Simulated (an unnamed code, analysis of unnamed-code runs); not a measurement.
## monolayer BiBr3 with Se_Br

We look for the structure, spin, formation energy and gap states of neutral Se_Br in monolayer BiBr3. Model: a cell of 32 host atoms with 1 Br taken out and 1 Se put in.

Method: plane-wave PAW DFT, PBEsol; supercells relaxed in a periodic cell with vacuum, the primitive cell and the final single points with the Coulomb interaction cut along the normal, in the unnamed code.

**1. The structure**

The cell holds 32 atoms: 8 Bi, 23 Br and 1 Se. Cell: a = 14.429 Å, b = 14.429 Å, c = 34.000 Å, α = 90.0°, β = 90.0°, γ = 120.0°. It derives from BiBr3 (BiBr3 monolayer (from C2/m)), repeated 2×2×1. Vacuum lies along c. Nearest the centre at fractional (0.495, 0.495, 0.549): Se27 at 0.00 Å, Bi18 at 2.87 Å, Bi9 at 2.87 Å, Br6 at 3.94 Å, Br5 at 4.04 Å, Br4 at 4.04 Å, Br13 at 4.04 Å, Br20 at 4.04 Å.

Structure file:

```xyz
32
Lattice="14.4287 -0.0129 0.0000 -7.2016 12.5029 0.0000 0.0000 0.0000 34.0000" Properties=species:S:1:pos:R:3
Bi    4.8459    0.0586   17.0000
Bi   -2.3641    4.2305   17.0000
Br   -0.0386   -0.0666   18.6644
Br   -0.0337    4.3576   18.6639
Br    3.7948    2.1423   18.6639
Br    2.5203    4.3557   15.3356
Br    5.9013    2.1403   15.3361
Br   -1.0853    6.1829   15.3361
Bi    1.2450    6.3101   17.0000
Bi   -5.9649   10.4819   17.0000
Br   -3.6394    6.1848   18.6644
Br   -3.6346   10.6091   18.6639
Br    0.1939    8.3938   18.6639
Br   -1.0805   10.6072   15.3356
Br    2.3005    8.3917   15.3361
Br   -4.6861   12.4344   15.3361
Bi   12.0602    0.0522   17.0000
Bi    4.8502    4.2240   17.0000
Br    7.1758   -0.0731   18.6644
Br    7.1806    4.3512   18.6639
Br   11.0091    2.1359   18.6639
Br    9.7346    4.3493   15.3356
Br   13.1157    2.1338   15.3361
Br    6.1290    6.1765   15.3361
Bi    8.4594    6.3036   17.0000
Bi    1.2494   10.4755   17.0000
Se    3.5750    6.1784   18.6644
Br    3.5798   10.6026   18.6639
Br    7.4083    8.3873   18.6639
Br    6.1338   10.6007   15.3356
Br    9.5148    8.3853   15.3361
Br    2.5282   12.4279   15.3361
```

The cell's shortest repeat is 14.4 Å.

**2. The perfect sheet**

One layer is cut from the bulk crystal and relaxed, atoms and in-plane cell, with the Coulomb interaction cut along the normal so that the layer doesn't feel its images.

Contents of cell/input.yaml:

```yaml
crystal:
  lattice:
    - [7.237036, 0.0, 0.0]
    - [-3.606545, 6.274355, 0.0]
    - [0.0, 0.0, 27.383266]
  atoms:
    - { symbol: Bi, position: [0.6683996, 0.0183996, 0.5] }
    - { symbol: Bi, position: [0.0183996, 0.6683996, 0.5] }
    - { symbol: Br, position: [0.0, 0.0, 0.5472681] }
    - { symbol: Br, position: [0.355313, 0.717313, 0.5617762] }
    - { symbol: Br, position: [0.717313, 0.355313, 0.5617762] }
    - { symbol: Br, position: [0.6867993, 0.6867993, 0.4527319] }
    - { symbol: Br, position: [0.9694863, 0.3314863, 0.4382238] }
    - { symbol: Br, position: [0.3314863, 0.9694863, 0.4382238] }
  periodic: [true, true, false]
basis:
  ecutwfc: 420
  xc_grid: 2
hamiltonian:
  xc: pbesol
kpoints:
  mp_grid: { grid: [6, 6, 1] }
scf:
  occupations: { method: fermi_dirac, width: 0.02 }
  max_iter: 80
relax:
  f_tol: 0.005
  max_steps: 60
  cell: {}
output:
  forces: true
checkpoint:
  write: "../cell.run"
  compress: false
  write_wavefunctions: false
  write_every: 100000
```

On the command line:

```bash
$ dft run input.yaml --threads 4 --pin off --max-ram 10362MiB --backend cpu --events-out ev --progress --plain --runs-dir out
```

Numbers of over 12 decimals in the logs are rounded to 6 here.

Output:

```text
[... repeated set-up lines and file paths are left out, and long positions are rounded to six places ...]
Warning: crystal.periodic: the lattice vector that does not repeat stood 0.000° off the slab's normal, 27.383 Å along it as the deck builds it. [...]
crystal.periodic: the lattice vector that does not repeat stood 0.000° off the slab's normal, 27.383 Å along it as the deck builds it. [...]
Engine: dft, aarch64-unknown-linux-gnu
Pseudopotentials: kind: paw
Pseudopotential: Bi, paw, valence charge 15, recommended cutoff 420 eV (normal), Bi.paw
Pseudopotential: Br, paw, valence charge 7, recommended cutoff 420 eV (normal), Br.paw
Functional definition: PBEsol
  exchange = pbesol_x
  correlation = pbesol_c
Crystal: 8 atoms, lattice volume = 1387.957 Å³
Basis set: ecut = 420 eV, 27059 PW (Γ), exchange–correlation on 100×100×432 points (8 copies of the dense FFT grid, shifted against one another)
Bands: 44, of which v1, the nominal top of the filled ones, is band 36 counted from 1 (35 counted from 0)
Symmetry: 4 space group operations
Space group: C2/m (ITA 12), of the structure as read, at distance tolerance 1.1e-4 Å
k-points: 13 of 36
Non-local potential: Bi, projectors of the file, l = 0: 2, l = 1: 2, l = 2: 2, l = 3: 2
Non-local potential: Br, projectors of the file, l = 0: 2, l = 1: 2, l = 2: 2
PAW form: soft (Blöchl's): semilocal exchange-correlation on the pseudo side does not see the compensation charge
PAW frozen core: Bi, regenerated for the run's functional, and the local potential with it (the file was generated under x = pbe(κ = 0.804, μ = 0.219515), c = pbe(β = 0.066725))
PAW frozen core: Br, regenerated for the run's functional, and the local potential with it (the file was generated under x = pbe(κ = 0.804, μ = 0.219515), c = pbe(β = 0.066725))
PAW one-centre angular grid: Bi, 590 points (default); XC on 64 Gauss nodes
PAW one-centre angular grid: Br, 110 points (default); XC on 64 Gauss nodes
Initial density: superposition of atomic densities (neutral atoms: chi_scale 0, normalization atom), corrected by the library's trained network
Initial wavefunctions: pseudopotential atomic-orbital guess
Functional: x = pbesol(κ = 0.804, μ = 0.123457), c = pbesol(β = 0.046)
SCF iter   1: F=—  HF=-40908.330584 eV  |F-HF|=—  |Δ(HF+E_count)|=         —  Δρ=1.03e-3  dr2=3.70e-2  ethr=1.77e-3  ⟨swp⟩=19.6  Hψ=4217  notcnv=0
preconditioner: auto → Resta (q_TF=auto, 1.666 Å⁻¹)  ε∞=1.5  [insulator: Δε(μ)=2.798 eV  Ē_g=9.717 eV  σ=0.020 eV  W_gap=1.00  n_scr=94 (ndim 8)  ℏωp=7.2 eV  f_vac=0.771  D(μ)=0.00/eV (n_scr^D=0)  ε∞_Penn≈1.5  vacuum switching on, ρ_ref=6.8e-3 e/Å³]
[...]
relax step   7: F+E_penalty+E_count = -40908.61223406 eV  Δ(F+E_penalty+E_count) = +2.406e-4 eV  max|allowed force component| = 5.469e-4 eV/Å  Δτ_max = 0.0000 Å  P = -0.001 N/m  Ω = 1377.842 Å³  fix = [c, alpha, beta]  reactions: c -0.000 N/m; alpha -0.000, beta -0.000 N/m/rad  stress off target by 1.34e-3 N/m on what of the cell is left free  SCF on the basis re-selected at this cell (its energy is not comparable with the rows above)  (6 SCF iters)
basis re-selected at this cell: Δ(F+E_penalty+E_count) = +2.406e-4 eV, ΔP = -0.000 N/m vs the last step (what re-selecting the basis moved, of the pressure what is left beyond the Pulay correction that the steps carried, after the strain that the cell walked [...]
SCF converged after 6 iterations
Free energy (F): -40908.612234 eV
Harris-Foulkes:  -40908.612234 eV  (|F-HF|=3.64e-11)
Internal energy: -40908.612234 eV  (E = F + TS)
E sigma→0 (E₀):  -40908.612234 eV
Fermi energy:    -5.662919 eV
--- Per-component energies (eV) ---
  E_band       = -1202.177104
  E_kinetic    = 1398.193567
  E_local      = -68404.849886  (includes V_loc(G=0)·N_el)
  E_nonlocal   = 1553.255738
  E_hartree    = 32901.734181
  E_xc         = -1867.754990
  E_vxc        = -908.046566  (∫ρ·V_xc dr)
  E_paw        = -34235.377397  (= ΣΔE_a)
  E_vpaw       = -644.197976  (= ΣTr[D̂ρ^β])
  E_aug_tail   = -0.000921  (compensation charges beyond the density's cutoff)
  E_ewald      = 27745.454346
  E_core_change = 0.733126  (= ΣΔE_core)
  E_smearing   = -0.000000  (= −TS)
  E_closure    = -0.000000  (closes the sum)
  Σ components = -40908.612234   (vs F -40908.612234, Δ=0.00e0)
--- Forces (eV/Å), atoms counted from 1 ---
  atom   1  Bi     0.00054687    -0.00031643     0.00000000
  atom   2  Bi    -0.00054687     0.00031643    -0.00000000
  atom   3  Br    -0.00029466    -0.00050924    -0.00053726
  atom   4  Br     0.00001906     0.00030464     0.00021651
  atom   5  Br     0.00025462     0.00016834     0.00021651
  atom   6  Br     0.00029466     0.00050924     0.00053726
  atom   7  Br    -0.00025462    -0.00016834    -0.00021651
  atom   8  Br    -0.00001906    -0.00030464    -0.00021651
  max |Σ_I F_I| component: 0.00e0 eV/Å
--- 2D stress c σ (N/m, compression-positive) ---
       -0.000785      -0.000323      -0.000000
       -0.000323      -0.001156       0.000000
       -0.000000       0.000000      -0.000000
  P = ½ c Tr σ = -0.0010 N/m
--- Relaxed structure (6 steps of the walk, 6 accepted, 1 SCFs on fresh bases) ---
  F+E_penalty+E_count = -40908.61223406 eV   max|allowed force component| = 5.469e-4 eV/Å   (the final SCF, on the basis selected at the relaxed cell)
  cell:  # Å, volume = 1377.8423 Å³
    - [7.214328, -0.00644775, 0]
    - [-3.600819, 6.251454, 0]
    - [0, 0, 30.566536]
  atoms:
    - { symbol: Bi, position: [0.676727, 0.010073, 0.447929] }
    - { symbol: Bi, position: [0.010073, 0.676727, 0.447929] }
    - { symbol: Br, position: [-0.010670, -0.010670, 0.502382] }
    - { symbol: Br, position: [0.343414, 0.697408, 0.502363] }
    - { symbol: Br, position: [0.697408, 0.343414, 0.502363] }
    - { symbol: Br, position: [0.697469, 0.697469, 0.393476] }
    - { symbol: Br, position: [0.989391, 0.343385, 0.393495] }
    - { symbol: Br, position: [0.343385, 0.989391, 0.393495] }
```

It took 97 s on 4 threads of Arm Neoverse V2, shared host; peak memory 2.2 GiB; 6.2 min of CPU time.

The in-plane vectors went from 7.237 and 7.237 Å, as in the bulk, to 7.214 and 7.214 Å; the layer is 3.33 Å thick between its outer atoms.

**3. Does the sheet stay flat and symmetric?**

The defect-free supercell is relaxed from atoms displaced by 0.08 Å at random. A buckling or a charge-density wave of the sheet itself would otherwise be counted to the defect.

Contents of pristine.relax/input.yaml:

```yaml
crystal:
  lattice:
    - [14.4286560229, -0.0128955056, 0.0]
    - [-7.2016372736, 12.5029077218, 0.0]
    - [0.0, 0.0, 15.0]
  atoms:
    - { symbol: Bi, position: [0.3383633484, 0.0050362891, 0.5] }
    - { symbol: Bi, position: [0.0050362891, 0.3383633484, 0.5] }
    - { symbol: Br, position: [-0.0053350712, -0.0053350712, 0.6109626621] }
    - { symbol: Br, position: [0.1717069188, 0.3487040081, 0.6109243542] }
[... 22 atom lines left out ...]
    - { symbol: Br, position: [0.4946649288, 0.4946649288, 0.6109626621] }
    - { symbol: Br, position: [0.6717069188, 0.8487040081, 0.6109243542] }
    - { symbol: Br, position: [0.8487040081, 0.6717069188, 0.6109243542] }
    - { symbol: Br, position: [0.8487347087, 0.8487347087, 0.3890373379] }
    - { symbol: Br, position: [0.9946956294, 0.6716927187, 0.3890756458] }
    - { symbol: Br, position: [0.6716927187, 0.9946956294, 0.3890756458] }
basis:
  ecutwfc: 420
  xc_grid: 2
hamiltonian:
  xc: pbesol
kpoints:
  mp_grid: { grid: [1, 1, 1] }
scf:
  occupations: { method: fermi_dirac, width: 0.01 }
  max_iter: 80
output:
  forces: true
relax:
  f_tol: 0.015
  max_steps: 100
  random_displacement: { amplitude: 0.08, seed: 1688 }
```

Output:

```text
[...]
Crystal: 32 atoms, lattice volume = 2704.609 Å³
Basis set: ecut = 420 eV, 52851 PW (Γ), exchange–correlation on 200×200×216 points (8 copies of the dense FFT grid, shifted against one another)
Bands: 176, of which v1, the nominal top of the filled ones, is band 144 counted from 1 (143 counted from 0)
Symmetry: 1 space group operations
k-points: 1
[...]
SCF iter   1: F=—  HF=-163634.127498 eV  |F-HF|=—  |Δ(HF+E_count)|=         —  Δρ=1.45e-3  dr2=1.49e-1  ethr=1.77e-3  ⟨swp⟩=8.0  Hψ=772  notcnv=0  defer=8
[...]
SCF iter   7: F=-163634.128236 eV  HF=-163634.128235 eV  |F-HF|=8.82e-7  |Δ(HF+E_count)|=   1.20e-7  Δρ=4.89e-6  dr2=9.01e-7  ethr=1.95e-9  ⟨swp⟩=4.0  Hψ=548  notcnv=0
SCF 1 converged in 7 iterations: F = -163634.128236 eV  dr2 = 9.01e-7
[...]
- { symbol: Br, position: [-0.004286, -0.004609, 0.610544] }
    - { symbol: Br, position: [0.172995, 0.349380, 0.609787] }
    - { symbol: Br, position: [0.349731, 0.173146, 0.609534] }
    - { symbol: Br, position: [0.350715, 0.350933, 0.387338] }
    - { symbol: Br, position: [0.494641, 0.172180, 0.387625] }
    - { symbol: Br, position: [0.172801, 0.495712, 0.388547] }
    - { symbol: Bi, position: [0.339574, 0.506082, 0.499128] }
    - { symbol: Bi, position: [0.006162, 0.839018, 0.499902] }
    - { symbol: Br, position: [-0.005168, 0.494322, 0.610860] }
    - { symbol: Br, position: [0.173048, 0.850819, 0.611179] }
[...]
- { symbol: Bi, position: [0.839576, 0.005751, 0.499530] }
    - { symbol: Bi, position: [0.506140, 0.339405, 0.498529] }
[...]
- { symbol: Bi, position: [0.839516, 0.505733, 0.499583] }
    - { symbol: Bi, position: [0.506274, 0.839345, 0.499904] }
[...]
- { symbol: Br, position: [0.850155, 0.672343, 0.610857] }
    - { symbol: Br, position: [0.849949, 0.849354, 0.388855] }
    - { symbol: Br, position: [0.996502, 0.672459, 0.389330] }
    - { symbol: Br, position: [0.672774, 0.995270, 0.388810] }
[key lines of the parts left out:]
SCF converged after 7 iterations
Free energy (F): -163634.445674 eV
Fermi energy:    -1.657108 eV
```

It took 34 s on 4 threads; peak memory 2 GiB.

At the zone centre alone the symmetric supercell lies within 1 meV an atom of the primitive cell's dense mesh.

It returns to the energy of the symmetric cell, so the symmetric sheet is kept as the host.

**4. Band edges against the vacuum level**

With the interaction cut along the normal, the potential far from the sheet is the zero of energy, so band edges and defect states of different cells share one scale, as long as a cell has no dipole along the normal.

Contents of host/input.yaml:

```yaml
crystal:
  lattice:
    - [7.2143280114, -0.0064477528, 0.0]
    - [-3.6008186368, 6.2514538609, 0.0]
    - [0.0, 0.0, 34.0]
  atoms:
    - { symbol: Bi, position: [0.6767266969, 0.0100725781, 0.5] }
    - { symbol: Bi, position: [0.0100725781, 0.6767266969, 0.5] }
    - { symbol: Br, position: [-0.0106701424, -0.0106701424, 0.5489541157] }
    - { symbol: Br, position: [0.3434138377, 0.6974080163, 0.5489372151] }
    - { symbol: Br, position: [0.6974080163, 0.3434138377, 0.5489372151] }
    - { symbol: Br, position: [0.6974694174, 0.6974694174, 0.4510458843] }
    - { symbol: Br, position: [0.9893912587, 0.3433854373, 0.4510627849] }
    - { symbol: Br, position: [0.3433854373, 0.9893912587, 0.4510627849] }
  periodic: [true, true, false]
basis:
  ecutwfc: 420
  xc_grid: 2
hamiltonian:
  xc: pbesol
kpoints:
  mp_grid: { grid: [2, 2, 1] }
  band_path: { path: [VBM, CBM], npoints: 1 }
scf:
  occupations: { method: fixed }
  max_iter: 80
output:
  forces: true
  eigenvalues: true
  write_potential: true
  volumetric_format: npy
```

Output:

```text
[...]
Crystal: 8 atoms, lattice volume = 1532.612 Å³
Basis set: ecut = 420 eV, 29833 PW (Γ), exchange–correlation on 100×100×480 points (8 copies of the dense FFT grid, shifted against one another)
Bands: 44, of which v1, the nominal top of the filled ones, is band 36 counted from 1 (35 counted from 0)
Symmetry: 4 space group operations
[...]
k-points: 3 of 4
[...]
SCF iter   1: F=—  HF=-40908.618628 eV  |F-HF|=—  |Δ(HF+E_count)|=         —  Δρ=9.55e-4  dr2=3.98e-2  ethr=1.77e-3  ⟨swp⟩=7.3  Hψ=612  notcnv=0  defer=17
[...]
SCF iter   7: F=-40908.611368 eV  HF=-40908.611368 eV  |F-HF|=4.71e-9  |Δ(HF+E_count)|=   2.56e-8  Δρ=4.56e-7  dr2=2.68e-9  ethr=1.39e-10  ⟨swp⟩=38.3  Hψ=1745  notcnv=0
SCF 1 converged in 7 iterations: F = -40908.611368 eV  dr2 = 2.68e-9
[...]
NSCF: frozen V_eff on 13 k-points
[...]
WARN: The output density's exchange-correlation potential varies sharply where the density is thin. Do not read a vacuum level from v_tot or v_xc, or from such a field of the output density. [...]
SCF converged after 7 iterations
Free energy (F): -40908.611368 eV
[...]
Internal energy: -40908.611368 eV  (E = F + TS)
E sigma→0 (E₀):  -40908.611368 eV
Fermi energy:    -7.188155 eV
[...]
--- Forces (eV/Å), atoms counted from 1 ---
  atom   1  Bi     0.00053192    -0.00030778     0.00000000
  atom   2  Bi    -0.00053192     0.00030778     0.00000000
  atom   3  Br    -0.00365759    -0.00632119    -0.00767714
  atom   4  Br    -0.00334495     0.00613304    -0.00694084
  atom   5  Br     0.00698415     0.00015638    -0.00694084
  atom   6  Br     0.00365759     0.00632119     0.00767714
  atom   7  Br    -0.00698415    -0.00015638     0.00694084
  atom   8  Br     0.00334495    -0.00613304     0.00694084
  max |Σ_I F_I| component: 3.47e-18 eV/Å
--- Band table (eV) ---
[...]
[... further k-points left out ...]
```

Wall time 47 s (4 threads); peak memory 1.9 GiB; 3 min of CPU time.

The band edges were searched for over the zone, on the density of this mesh. The valence top lies 7.18 eV and the conduction bottom 4.21 eV below the vacuum level: a gap of 2.97 eV.

(Part 1 of 3 ends here.)

[Logs are printed without paths, hosts, clocks, repeated set-up lines and the standing remarks that a program may print on its own settings, such as how far it seeks lower states.]

[Hosts, paths, dates, database ids (printed as entryN), source tags and the programs' standing remarks are cut or masked in the printed files.]

[Maps of the electrostatic potential energy from the unnamed code leave out the sawtooth potential of an applied field or a dipole correction, so their vacuum need not be flat.]
